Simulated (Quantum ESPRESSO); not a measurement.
# GeSe2 (I-42d): the Ge K absorption edge

What does one-electron theory with a core hole give for the Ge K edge of GeSe2 (I-42d)?

Program: Quantum ESPRESSO 7.5. Level of theory: X-ray absorption near-edge structure, plane-wave PAW LDA, one-electron final states by a Lanczos continued fraction. Results are calculated unless marked as measured.

### 1. Set-up

The structure is tetragonal, space group I-42d (No. 122). The conventional cell has a = 5.937 Å, b = 5.937 Å, c = 9.571 Å, α = 90.00°, β = 90.00°, γ = 90.00°. Se has 2 Ge at 2.37 Å nearest. Nearest to Ge lie 4 Se at 2.37 Å. Farther neighbours and most contacts between anions are not listed.

### 2. Ground state of the crystal

A plain self-consistent run shows whether there is a gap, which decides the set-up of the core-hole run.

The PAW data sets are made with ld1.x, with reconstruction data.

File scf.in:

```
&control
   calculation='scf', prefix='x', pseudo_dir='../pp', outdir='tmp', tprnfor=.true.
/
&system
   ibrav=0, nat=6, ntyp=3, nbnd=20
   ecutwfc=40, ecutrho=220
   occupations='smearing', smearing='mv', degauss=0.015
/
&electrons
   conv_thr=6.0e-08, electron_maxstep=120
   mixing_beta=0.5
/
ATOMIC_SPECIES
Se 1.0 Se.lda-n-kjpaw.UPF
Ge3 1.0 Ge.lda-nx-kjpaw.UPF
Ge 1.0 Ge.lda-nx-kjpaw.UPF
CELL_PARAMETERS angstrom
  -2.96831505 2.96831505 4.78565403
  2.96831505 -2.96831505 4.78565403
  2.96831505 2.96831505 -4.78565403
ATOMIC_POSITIONS crystal
Se   0.11295678 0.12500000 0.48795678
Se   0.87500000 0.36295678 0.98795678
Se   0.37500000 0.88704322 0.01204322
Se   0.63704322 0.62500000 0.51204322
Ge3  0.00000000 0.00000000 0.00000000
Ge   0.75000000 0.25000000 0.50000000
K_POINTS automatic
6 6 6 0 0 0
```

Run with:

```console
$ OMP_NUM_THREADS=1 mpirun --oversubscribe --bind-to none -np 4 pw.x -nk 4 -in scf.in > scf.out
```

The log of the run:

```text
     [... banner and references ...]
using ibrav=0 with symmetry is DISCOURAGED, use correct ibrav instead

     G-vector sticks info
     --------------------

     Using Slab Decomposition

     bravais-lattice index     =            0
     lattice parameter (alat)  =      12.0297  a.u.
     unit-cell volume          =    1138.1982 (a.u.)^3
     number of atoms/cell      =            6
     number of atomic types    =            3
     number of electrons       =        32.00
     number of Kohn-Sham states=           20
     kinetic-energy cutoff     =      40.0000  Ry
     charge density cutoff     =     220.0000  Ry
     scf convergence threshold =      6.0E-08
     mixing beta               =       0.5000
     number of iterations used =            8  plain     mixing
     Exchange-correlation= SLA  PZ   NOGX NOGC
                           (   1   1   0   0   0   0   0)

     celldm(1)=  12.029747  celldm(2)=   0.000000  celldm(3)=   0.000000
     celldm(4)=   0.000000  celldm(5)=   0.000000  celldm(6)=   0.000000

     crystal axes: (cart. coord. in units of alat)
               a(1) = (  -0.466286   0.466286   0.751768 )
               a(2) = (   0.466286  -0.466286   0.751768 )
               a(3) = (   0.466286   0.466286  -0.751768 )

     reciprocal axes: (cart. coord. in units 2 pi/alat)
               b(1) = ( -0.000000  1.072303  0.665099 )
               b(2) = (  1.072303 -0.000000  0.665099 )
               b(3) = (  1.072303  1.072303  0.000000 )

     PseudoPot. #1 for Se:     Pseudo is Projector augmented-wave + core cor, Zval =  6.0

     PseudoPot. #2 for Ge:     Pseudo is Projector augmented-wave + core cor, Zval =  4.0

     PseudoPot. #3 for Ge:     Pseudo is Projector augmented-wave + core cor, Zval =  4.0

     atomic species   valence    mass     pseudopotential
     Se                6.00     1.00000     Se( 1.00)
     Ge3               4.00     1.00000     Ge( 1.00)
     Ge                4.00     1.00000     Ge( 1.00)

      4 Sym. Ops. (no inversion) found

   Cartesian axes

     site n.     atom                  positions (alat units)
         1        Se     tau(   1) = (   0.2331430   0.2219118  -0.1879419  )
         2        Se     tau(   2) = (   0.2219118   0.6994290   0.1879419  )
         3        Se     tau(   3) = (   0.2443742  -0.2331430   0.9397097  )
         4        Se     tau(   4) = (   0.2331430   0.2443742   0.5638258  )
         5        Ge3    tau(   5) = (   0.0000000   0.0000000   0.0000000  )
         6        Ge     tau(   6) = (   0.0000000   0.4662860   0.3758839  )

     number of k points=    36  Marzari-Vanderbilt smearing, width (Ry)=  0.0150
                       cart. coord. in units 2pi/alat
        k(    1) = (   0.0000000   0.0000000   0.0000000), wk =   0.0092593
        k(    2) = (   0.1787172   0.1787172   0.0000000), wk =   0.0370370
        k(    3) = (   0.3574344   0.3574344   0.0000000), wk =   0.0370370
        k(    4) = (  -0.5361516  -0.5361516   0.0000000), wk =   0.0185185
        k(    5) = (   0.1787172  -0.0000000   0.1108498), wk =   0.0740741
[...]
k(   34) = (   0.1787172  -0.3574344   0.3325495), wk =   0.0740741
        k(   35) = (  -0.3574344  -0.8935860   0.1108498), wk =   0.0740741
        k(   36) = (   0.5361516   0.1787172   0.0000000), wk =   0.0370370

     Dense  grid:    62663 G-vectors     FFT dimensions: (  60,  60,  60)

     Smooth grid:    38957 G-vectors     FFT dimensions: (  50,  50,  50)

     Initial potential from superposition of free atoms

     starting charge      31.9985, renormalised to      32.0000
     Starting wfcs are   24 randomized atomic wfcs
     Checking if some PAW data can be deallocated...

     per-process dynamical memory:    60.4 Mb

     Self-consistent Calculation

     iteration #  1     ecut=    40.00 Ry     beta= 0.50
     Davidson diagonalization with overlap
[...]
-10.9017  -9.2949  -9.1633  -8.8172  -5.7396  -3.1386  -1.2586  -1.0418
    -0.3204  -0.2514   1.3427   1.3788   1.5505   2.2359   2.7032   2.8534
     5.3392   5.5912   6.2042   7.3404

          k = 0.3574 0.3574 0.0000 (  4876 PWs)   bands (ev):

   -10.5775  -9.6733  -9.2108  -8.9912  -5.2250  -3.8093  -0.8971  -0.5960
[...]
5.3167   5.4163   6.6721   7.3615

          k =-0.5362-0.5362 0.0000 (  4852 PWs)   bands (ev):

[...]
4.9990   4.9990   6.8394   6.8394

          k = 0.1787-0.0000 0.1108 (  4847 PWs)   bands (ev):

[...]
5.2087   5.6187   5.9699   7.3043

          k = 0.3574 0.1787 0.1108 (  4861 PWs)   bands (ev):

[...]
k = 0.5362 0.3574 0.1108 (  4858 PWs)   bands (ev):

[...]
k = 0.3574-0.0000 0.2217 (  4851 PWs)   bands (ev):

[...]
k = 0.1787-0.1787 0.2217 (  4863 PWs)   bands (ev):

[...]
k =-0.5362 0.0000-0.3325 (  4884 PWs)   bands (ev):

[...]
k =-0.3574 0.1787-0.3325 (  4859 PWs)   bands (ev):

[...]
k =-0.0000-0.1787 0.3325 (  4865 PWs)   bands (ev):

[...]
k =-1.0723-0.3574-0.2217 (  4876 PWs)   bands (ev):

[...]
k =-0.8936-0.1787-0.2217 (  4862 PWs)   bands (ev):

[...]
k =-0.0000 0.5362-0.1108 (  4870 PWs)   bands (ev):

[...]
k =-0.8936-0.3574-0.1108 (  4868 PWs)   bands (ev):

[...]
k = 0.0000 0.3574 0.0000 (  4869 PWs)   bands (ev):

[...]
k = 0.1787 0.5362 0.0000 (  4857 PWs)   bands (ev):

[...]
k =-0.7149-0.3574 0.0000 (  4840 PWs)   bands (ev):

[...]
k =-0.0000-0.0000 0.4434 (  4890 PWs)   bands (ev):

[...]
k =-1.0723-0.1787-0.1108 (  4883 PWs)   bands (ev):

[...]
k =-0.0000 0.7149-0.0000 (  4871 PWs)   bands (ev):

[...]
k =-0.8936-0.1787-0.0000 (  4872 PWs)   bands (ev):

[...]
k =-1.0723-1.0723-0.6651 (  4914 PWs)   bands (ev):

[...]
k = 0.1787 0.3574-0.1108 (  4861 PWs)   bands (ev):

[...]
k = 0.3574 0.5362-0.1108 (  4858 PWs)   bands (ev):

[...]
k = 0.1787 0.5362-0.2217 (  4867 PWs)   bands (ev):

[...]
k = 0.1787-0.3574 0.3325 (  4859 PWs)   bands (ev):

[...]
5.1639   5.3063   6.9067   6.9727

          k =-0.3574-0.8936 0.1108 (  4868 PWs)   bands (ev):

[...]
0.0174   0.4773   0.8538   0.9833   1.7666   2.2546   2.5285   2.9800
     5.0750   5.2001   6.4895   7.1488

          k = 0.5362 0.1787 0.0000 (  4857 PWs)   bands (ev):

   -10.5044  -9.7481  -9.2504  -9.0114  -5.0981  -3.7804  -1.0712  -0.5637
    -0.2316   0.1260   0.8597   1.2503   1.9764   2.1424   2.5303   2.9540
     5.2549   5.4434   6.6039   7.3329

     the Fermi energy is     4.0326 ev

!    total energy              =   -1047.99476591 Ry
     total all-electron energy =    -27799.941911 Ry
     estimated scf accuracy    <          5.1E-10 Ry
     smearing contrib. (-TS)   =       0.00000000 Ry
     internal energy E=F+TS    =   -1047.99476591 Ry

     The total energy is F=E-TS. E is the sum of the following terms:
     one-electron contribution =       4.08781649 Ry
     hartree contribution      =      12.74803774 Ry
     xc contribution           =     -38.85133633 Ry
     ewald contribution        =     -80.27477014 Ry
     one-center paw contrib.   =    -945.70451367 Ry

     convergence has been achieved in   8 iterations

     Forces acting on atoms (cartesian axes, Ry/au):

     atom    1 type  1   force =    -0.00000138    0.00202859    0.00000110
     atom    2 type  1   force =     0.00202859    0.00000138   -0.00000110
     atom    3 type  1   force =    -0.00202859   -0.00000138   -0.00000110
     atom    4 type  1   force =     0.00000138   -0.00202859    0.00000110
     atom    5 type  2   force =     0.00000000    0.00000000    0.00000000
     atom    6 type  3   force =     0.00000000    0.00000000    0.00000000

     Total force =     0.004057     Total SCF correction =     0.000015

     XML data file, charge density, pseudopotentials, collected wavefunctions

=------------------------------------------------------------------------------=
   JOB DONE.
=------------------------------------------------------------------------------=
```

Wall time 20 s (4 MPI ranks of Arm Neoverse V1, shared host); peak memory 0.11 GiB.

Absorbing atoms carry a label of their own (element plus a letter or digit), as the spectrum program needs them as separate species.

The mesh shows a gap of 1.52 eV, so the hole is first treated in a charged cell, without the excited electron.

### 3. Spectrum without a core hole, Ge atom 5

Without a hole the spectrum is the empty density of states of the right symmetry on the absorber, weighted by matrix elements. It needs only the small cell and serves as the baseline.

The absorber has 4 Se at 2.37 Å (distorted tetrahedral, site symmetry -4).

File xspectra.in:

```
&input_xspectra
   calculation='xanes_dipole', edge='K'
   prefix='x', outdir='tmp', xiabs=2, xe0=3.9178
   xonly_plot=.false., x_save_file='xanes.sav'
   xniter=3000, xcheck_conv=20, xerror=0.005
   xcoordcrys=.false., xepsilon(1)=1, xepsilon(2)=0, xepsilon(3)=0
/
&plot
   xnepoint=413, xemin=-10, xemax=45, terminator=.true., cut_occ_states=.true.
   xgamma=0.4
/
&pseudos
   filecore='../Ge.wfc'
/
&cut_occ
   cut_desmooth=0.1, cut_stepl=0.05, cut_stepu=0.05, cut_ierror=1e-5
/
4 4 4 0 0 0
```

Run with:

```console
$ OMP_NUM_THREADS=1 mpirun --oversubscribe --bind-to none -np 4 xspectra.x -nk 4 -in xspectra.in > xspectra.out
```

The log of the run:

```text
     [... banner and references ...]
Reading input_file

     calculation: xanes_dipole

     xepsilon  [cartesian coordinates]:   1.000000   0.000000   0.000000

     xonly_plot: FALSE
        => complete calculation: Lanczos + spectrum plot

     filecore (core-wavefunction file): ../Ge.wfc

     main plot parameters:
        cut_occ_states: TRUE
        gamma_mode:  constant
        -> using xgamma [eV]:  0.40
        xemin [eV]: -10.00
        xemax [eV]:  45.00
        xnepoint:  413
        xe0 [eV]:   3.917800 (energy zero read in input file)

[...]
x_save_file name:
     ->  xanes.sav
     x_save_file version:  2

     ... End STEP 1 ...

     ... Begin STEP 2 ...

     The spectrum is calculated using the following parameters:
        xe0 [eV]:    3.9178
        the occupied states are elimintate from the spectrum
        xemin [eV]: -10.00
        xemax [eV]:  45.00
        xnepoint:  413
        constant broadening parameter [eV]:    0.400
        Core level energy [eV]: -0.1110E+05
         (from electron binding energy of neutral atoms in X-ray data booklet)

     Cross-section successfully written in xanes.dat

     ... End STEP 2 ...

                                END JOB XSpectra
```

Wall time 62 s (4 MPI ranks); peak memory 0.08 GiB; 4.1 min of CPU time.

The core hole lives too briefly for so narrow a line (tabulated full width 2.0 eV). The run keeps xgamma small, and the tables are broadened afterwards: Lorentzian half width 0.98 eV up to 4 eV, rising linearly to 1.75 eV at 25 eV (not a setting of the program: the run's 0.4 eV curve was folded afterwards with a further Lorentzian).

The Ge K spectrum, Ge atom 5, no core hole (energy from the lowest empty level; intensity scaled to a mean of 1 over the first 20 eV; folded afterwards to Lorentzian half width 0.98 eV up to 4 eV, rising linearly to 1.75 eV at 25 eV; the points at xe0, where the cut of filled states can leave a spike, are interpolated; polarised curves are means over the symmetry-equivalent atoms):

| E (eV) | isotropic | ε ⊥ c | ε ∥ c |
| --- | --- | --- | --- |
| -2.0 | 0.15 | 0.15 | 0.16 |
| -1.5 | 0.18 | 0.18 | 0.20 |
| -1.0 | 0.23 | 0.22 | 0.25 |
| -0.5 | 0.29 | 0.28 | 0.32 |
| 0.0 | 0.39 | 0.37 | 0.43 |
| 0.5 | 0.54 | 0.51 | 0.61 |
| 1.0 | 0.75 | 0.68 | 0.88 |
| 1.5 | 1.07 | 0.95 | 1.30 |
| 2.0 | 1.46 | 1.30 | 1.80 |
| 2.5 | 1.78 | 1.59 | 2.16 |
| 3.0 | 1.91 | 1.74 | 2.26 |
| 3.5 | 1.84 | 1.76 | 2.00 |
| 4.0 | 1.67 | 1.74 | 1.52 |
| 4.5 | 1.49 | 1.66 | 1.14 |
| 5.0 | 1.27 | 1.45 | 0.91 |
| 5.5 | 1.09 | 1.23 | 0.80 |
| 6.0 | 1.00 | 1.12 | 0.76 |
| 6.5 | 0.97 | 1.07 | 0.78 |
| 7.0 | 0.98 | 1.04 | 0.84 |
| 7.5 | 0.99 | 1.02 | 0.92 |
| 8.0 | 0.99 | 1.00 | 0.98 |
| 8.5 | 1.00 | 0.98 | 1.03 |
| 9.0 | 0.99 | 0.98 | 1.02 |
| 9.5 | 1.00 | 1.00 | 0.99 |
| 10.0 | 1.00 | 1.02 | 0.97 |
| 10.5 | 1.00 | 1.02 | 0.97 |
| 11.0 | 0.98 | 0.98 | 0.97 |
| 11.5 | 0.95 | 0.94 | 0.96 |
| 12.0 | 0.91 | 0.90 | 0.93 |
| 12.5 | 0.87 | 0.86 | 0.90 |
| 13.0 | 0.84 | 0.83 | 0.88 |
| 13.5 | 0.82 | 0.81 | 0.85 |
| 14.0 | 0.80 | 0.80 | 0.81 |
| 14.5 | 0.79 | 0.80 | 0.78 |
| 15.0 | 0.77 | 0.78 | 0.75 |
| 15.5 | 0.76 | 0.77 | 0.73 |
| 16.0 | 0.75 | 0.76 | 0.73 |
| 16.5 | 0.75 | 0.76 | 0.74 |
| 17.0 | 0.76 | 0.77 | 0.75 |
| 17.5 | 0.77 | 0.77 | 0.77 |
| 18.0 | 0.78 | 0.77 | 0.78 |
| 18.5 | 0.78 | 0.77 | 0.79 |
| 19.0 | 0.78 | 0.77 | 0.79 |
| 19.5 | 0.77 | 0.77 | 0.79 |
| 20.0 | 0.77 | 0.77 | 0.78 |
| 20.5 | 0.77 | 0.76 | 0.77 |
| 21.0 | 0.76 | 0.76 | 0.76 |
| 21.5 | 0.75 | 0.76 | 0.75 |
| 22.0 | 0.76 | 0.76 | 0.75 |
| 22.5 | 0.76 | 0.78 | 0.74 |
| 23.0 | 0.77 | 0.78 | 0.74 |
| 23.5 | 0.77 | 0.78 | 0.75 |
| 24.0 | 0.76 | 0.77 | 0.75 |
| 24.5 | 0.75 | 0.76 | 0.74 |
| 25.0 | 0.74 | 0.74 | 0.74 |
| 25.5 | 0.74 | 0.74 | 0.74 |
| 26.0 | 0.73 | 0.73 | 0.75 |
| 26.5 | 0.73 | 0.73 | 0.75 |
| 27.0 | 0.74 | 0.73 | 0.76 |
| 27.5 | 0.74 | 0.73 | 0.76 |
| 28.0 | 0.74 | 0.73 | 0.77 |
| 28.5 | 0.74 | 0.73 | 0.77 |
| 29.0 | 0.74 | 0.72 | 0.78 |
| 29.5 | 0.74 | 0.71 | 0.78 |
| 30.0 | 0.73 | 0.71 | 0.77 |
| 30.5 | 0.73 | 0.71 | 0.76 |
| 31.0 | 0.72 | 0.71 | 0.74 |
| 31.5 | 0.72 | 0.71 | 0.73 |
| 32.0 | 0.71 | 0.70 | 0.71 |

Main maxima below 30 eV (height): 3.1 eV (1.91). A K edge sees empty p states on the absorber.

### 4. Reference energy of the cell

The photon energy needs a difference of total energies, so the cell and mesh of the coming hole run are first run without a hole.

File scf.in:

```
&control
   calculation='scf', prefix='x', pseudo_dir='../pp', outdir='tmp', tprnfor=.true.
/
&system
   ibrav=0, nat=6, ntyp=2, nbnd=20
   ecutwfc=40, ecutrho=220
   occupations='fixed'
/
&electrons
   conv_thr=6.0e-08, electron_maxstep=120
   mixing_beta=0.5
/
ATOMIC_SPECIES
Se 1.0 Se.lda-n-kjpaw.UPF
Ge 1.0 Ge.lda-nx-kjpaw.UPF
CELL_PARAMETERS angstrom
  -5.93663009 0.00000000 0.00000000
  0.00000000 5.93663009 0.00000000
  2.96831505 -2.96831505 -4.78565403
ATOMIC_POSITIONS crystal
Se   0.87500000 0.36295678 0.25000000
Se   0.63704322 0.62500000 0.75000000
Se   0.11295678 0.12500000 0.75000000
Se   0.37500000 0.88704322 0.25000000
Ge   0.00000000 0.00000000 0.00000000
Ge   0.75000000 0.25000000 0.50000000
K_POINTS automatic
4 4 4 0 0 0
```

Run with:

```console
$ OMP_NUM_THREADS=1 mpirun --oversubscribe --bind-to none -np 4 pw.x -nk 4 -in scf.in > scf.out
```

The log of the run:

```text
     [... banner and references ...]
[banner, memory and clock lines left out]
using ibrav=0 with symmetry is DISCOURAGED, use correct ibrav instead

     G-vector sticks info

     bravais-lattice index     =            0
     lattice parameter (alat)  =      11.2186  a.u.
     unit-cell volume          =    1138.1982 (a.u.)^3
     number of atoms/cell      =            6
     number of atomic types    =            2
     number of electrons       =        32.00
[...]
atom    1 type  1   force =     0.00000000    0.00192912   -0.00000000
     atom    2 type  1   force =     0.00192912    0.00000000    0.00000000
     atom    3 type  1   force =    -0.00192912    0.00000000   -0.00000000
     atom    4 type  1   force =     0.00000000   -0.00192912    0.00000000
     atom    5 type  2   force =     0.00000000    0.00000000    0.00000000
     atom    6 type  2   force =     0.00000000    0.00000000   -0.00000000

     Total force =     0.003858     Total SCF correction =     0.000044

     XML data file, charge density, pseudopotentials, collected wavefunctions
[key lines of the parts left out:]
!    total energy              =   -1047.99464301 Ry
convergence has been achieved in   8 iterations
```

It took 8.3 s on 4 MPI ranks; peak memory 0.1 GiB; 33 s of CPU time.

Reference energy: -378237.477 eV with the cores included.

(Continued in part 2 of 3.)

[Banner, clock and machine lines of the logs are left out without a mark of their own.]

[Logs are printed without paths, hosts, clocks, repeated set-up lines and the standing remarks that a program may print on its own settings, such as how far it seeks lower states.]

[Hosts, paths, dates, database ids (printed as entryN), source tags and the programs' standing remarks are cut or masked in the printed files.]

[Lists of maxima count a maximum above −3 eV only where it reaches 4 % of the highest in the window and stands out from its surroundings by 2 % of it (1.5 % where it reaches 55 %); shoulders and weaker maxima are passed over, and of the rest the first, up to two pre-edge ones and the few strongest are named.]
